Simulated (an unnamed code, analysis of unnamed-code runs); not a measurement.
# V_Si (Si site 1) in SiC (P6_3mc), charge −1, part 2 of 2

How does the lattice of SiC (P6_3mc) respond to V_Si (Si site 1) at charge −1, and which states lie at the filling edge? The model is a cell of 256 host atoms with 1 Si taken out.

unnamed code; plane-wave PAW DFT, PBE; relaxation and single points of a defect supercell at fixed charge in a uniform background.

So far: The starting structure; Geometry, PBE.

## Step 3: Levels and charges at this geometry

Level of this step: plane-wave PAW DFT, PBE; single point of a charged defect supercell on the structure relaxed with PBE (unnamed code).

Defect states can disperse in a cell of this size, so the energy is taken again at a 2×2×2 shifted mesh, on the relaxed structure. This run also reports how far each state near the gap is spread, and the spin density at the nuclei.

The sampling is now a 2×2×2 shifted mesh.

Contents of qm1_M3.point/input.yaml:

```yaml
crystal:
  checkpoint: "../qm1_M3.relax_smeared.run"
  host: checkpoint
total_charge: -1
basis:
  ecutwfc: 420
  xc_grid: 2
hamiltonian:
  xc: pbe
kpoints:
  mp_grid: { grid: [2, 2, 2], shift: [0.5, 0.5, 0.5] }
magnetization:
  spin_polarized: true
  initial_magnetization: 3
  spin_locking: { lock_magnetization: hard }
scf:
  occupations: { method: fermi_dirac, width: 0.01 }
  max_iter: 80
output:
  forces: true
  eigenvalues: true
  charged_corrections:
    epsilon: [7.02, 7.02, 7.32]
    static_epsilon: [10.34, 10.34, 11.03]
    defect_position: [0.5, 0.5, 0.499924]
  eigenstates: { localisation: true }
  populations: true
  efg: {}
  band_densities: [{ bands: [v1, v1] }, { bands: [c1, c1] }]
  write_density: true
  write_potential: true
  volumetric_format: npy
  elf: true
checkpoint:
  read: "../qm1_M3.relax_smeared.run"
  write: "../qm1_M3.point.run"
  compress: false
  write_wavefunctions: false
  write_every: 100000
```

Launch:

```sh
dft run input.yaml --threads 12 --pin off --max-ram 56524MiB --backend cuda --events-out ev --progress --plain --runs-dir out --max-vram 78GiB
```

What it wrote:

```text
Warning: at least one further symmetry operation maps every atom of the structure, as the run holds it, onto an atom to within 2.19e-5 (fractional), and is not used: no operation is sought that the at [...]
crystal.checkpoint: the structure is that of <dir>, a `relax` run, at its step 6: its result, under pbe at a charge of -1 e; 255 atoms read, 0 with a starting moment; crystal.structure_sha256 for this [...]
[...]
Crystal: 255 atoms, lattice volume = 2687.416 Å³
Basis set: ecut = 420 eV, 52633 PW (Γ), exchange–correlation on 180×180×288 points (8 copies of the dense FFT grid, shifted against one another)
[...]
SCF iter   2: F=—  HF=-112903.429379 eV  |F-HF|=—  |Δ(HF+E_count)|=   3.27e-2  Δρ=7.90e-4 (↑7.53e-4 ↓7.90e-4)  dr2=5.82e-2  dr2_m=5.23e-4  M=3.000 μB ∫|m|=3.221 μB  β_m=0.52  ethr=1.50e-5  ⟨swp⟩=1.5   [...]
SCF iter   3: F=—  HF=-112903.415121 eV  |F-HF|=—  |Δ(HF+E_count)|=   1.43e-2  Δρ=2.17e-4 (↑2.00e-4 ↓2.17e-4)  dr2=3.06e-3  dr2_m=7.13e-5  M=3.000 μB ∫|m|=3.215 μB  β_m=0.76  ethr=5.70e-6  ⟨swp⟩=6.4   [...]
[...]
SCF 1 converged in 8 iterations: F = -112903.423671 eV  dr2 = 1.15e-8
[...]
SCF converged after 8 iterations
[...]
spilling = 0.009789 (of n_electrons = 1021.000000)
--- Band densities, each state counted as filled ---
[...]
```

Run time: 51 s. Hardware: 1 × NVIDIA GB200 with 12 threads of Arm Neoverse V2, shared host; peak memory 9.6 GiB; 8 min of CPU time.

Under PBE at a 2×2×2 shifted mesh the largest force component on this structure is 0.19 eV/Å, so it isn't at rest in these settings.

States next to the filling edge at the first k-point, on the run's own zero (eigenstates.tsv). The participation number counts the atoms that a state is spread over, of 255; bands count from 0.

| spin | band | energy (eV) | occupation | participation | largest share on | share |
| --- | --- | --- | --- | --- | --- | --- |
| down | 503 | 8.908 | 1.00 | 162.8 | C40 | 0.01 |
| down | 504 | 8.917 | 1.00 | 160.6 | C152 | 0.02 |
| down | 505 | 8.938 | 1.00 | 180.0 | C159 | 0.01 |
| down | 506 | 9.038 | 1.00 | 185.8 | C8 | 0.01 |
| down | 507 | 9.077 | 1.00 | 151.6 | C152 | 0.02 |
| down | 508 | 9.409 | 1.00 | 13.5 | C172 | 0.14 |
| down | 509 | 10.473 | 0.00 | 8.6 | C88 | 0.23 |
| down | 510 | 10.624 | 0.00 | 6.7 | C172 | 0.35 |
| down | 511 | 10.738 | 0.00 | 6.9 | C104 | 0.33 |
| down | 512 | 12.033 | 0.00 | 205.8 | Si50 | 0.01 |
| down | 513 | 12.049 | 0.00 | 192.4 | Si114 | 0.01 |
| up | 506 | 8.928 | 1.00 | 180.0 | C143 | 0.01 |
| up | 507 | 9.012 | 1.00 | 175.2 | C172 | 0.01 |
| up | 508 | 9.049 | 1.00 | 166.4 | C136 | 0.01 |
| up | 509 | 9.452 | 1.00 | 9.2 | C88 | 0.22 |
| up | 510 | 9.648 | 1.00 | 7.2 | C172 | 0.34 |
| up | 511 | 9.751 | 1.00 | 8.1 | C104 | 0.30 |
| up | 512 | 12.030 | 0.00 | 208.2 | Si202 | 0.01 |
| up | 513 | 12.043 | 0.00 | 193.7 | Si114 | 0.01 |
| up | 514 | 12.173 | 0.00 | 136.2 | Si76 | 0.01 |
| up | 515 | 12.185 | 0.00 | 212.6 | Si28 | 0.01 |
| up | 516 | 12.205 | 0.00 | 153.5 | Si202 | 0.01 |

Under PBE at the first k-point of a 2×2×2 shifted mesh, the highest filled state is spin up, spread over 8 of 255 atoms, and the lowest empty one, 0.72 eV above it, is spin down, spread over 9 of 255 atoms.

The largest moments in the atoms' spheres: C167 0.32, C88 0.32, C104 0.31, C172 0.31, C165 0.04, C231 0.03 μB.

Contact couplings A = (2/3) μ0 ge μB gN μN ρs / (2S h), for each element's most abundant magnetic isotope:

| atom | isotope | distance from the centre (Å) | contact spin density (e/Å³) | A (MHz) |
| --- | --- | --- | --- | --- |
| C172 | 13C | 2.10 | 0.618 | 34.3 |
| C88 | 13C | 2.09 | 0.579 | 32.2 |
| C167 | 13C | 2.08 | 0.579 | 32.1 |
| C104 | 13C | 2.08 | 0.576 | 32.0 |
| Si163 | 29Si | 3.09 | -0.158 | 6.9 |
| Si83 | 29Si | 3.09 | -0.158 | 6.9 |
| Si99 | 29Si | 3.09 | -0.156 | 6.9 |
| Si227 | 29Si | 3.08 | -0.154 | 6.8 |
| Si148 | 29Si | 3.08 | -0.154 | 6.7 |
| Si243 | 29Si | 3.08 | -0.153 | 6.7 |

From the caveats of place-levels on the PBE run of this state at a 2×2×2 shifted mesh, each cut to its opening words:

- charge −1 (3 μB): it parts from the run at its places by a charge that spreads by about 2.1 Å along one vector (1.9 Å or more is wide), by its potential at epsilon [7.02, 7.02, [...]

## Step 4: Results

```yaml
charge: −1
total_moment: 3.00 μB, locked in the input
energy_gained_in_the_first_finished_relaxation_of_this_state_as_set_up: 8.45 eV, from the randomly displaced start
largest_displacement_from_the_ideal_sites: 0.20 Å
atoms_nearest_to_the_centre: C 2.08, C 2.08, C 2.09, C 2.10, Si 3.08, Si 3.08, Si 3.08, Si 3.08, Si 3.08, Si 3.08, Si 3.09, Si 3.09, Si 3.09, Si 3.09 Å
correction_by_place_levels_image_charge_and_alignment_pbe: 0.21 eV
highest_filled_state_at_the_first_k_point: spin up, spread over 8 of 255 atoms
lowest_empty_state_at_the_first_k_point: 0.72 eV above it, spin down, spread over 9 of 255 atoms
```

What this shows: At charge −1 the cell relaxes by 8.45 eV from its start (a figure that depends in part on that start) in its first finished relaxation; after the last one (PBE) atoms stand up to 0.20 Å from the ideal sites; at the first k-point the highest filled state is spread over 8 of 255 atoms and the lowest empty one lies 0.72 eV above it. place-levels (PBE) holds charge −1 at 3 μB, and puts (0/−1) at 0.60 eV above the valence top, with a gap of 2.23 eV. The energy fell by 8.454 eV from the randomly displaced start; against the sites as typed, C172 ends farthest off, by 0.20 Å, once the mean shift is taken out. Against a neutral run at the same places, place-levels reads the difference in charge as wide (2.12 Å where it is widest against the cell, wide from 1.86 Å); the carrier so read can be that of either run. Limits: PBE makes the gap too small and tends to spread out bound carriers; force components of up to 0.19 eV/Å remain in a run at the final settings.

[Logs are printed without paths, hosts, clocks, repeated set-up lines and the standing remarks that a program may print on its own settings, such as how far it seeks lower states.]

[Hosts, paths, dates, database ids (printed as entryN), source tags and the programs' standing remarks are cut or masked in the printed files.]

[A defect's name tells the site on which it was built; relaxed atoms can leave that site.]

[For some hosts the program warned that the k-mesh of the response run may be too coarse for force constants and the static dielectric constant; such warnings are not shown here.]
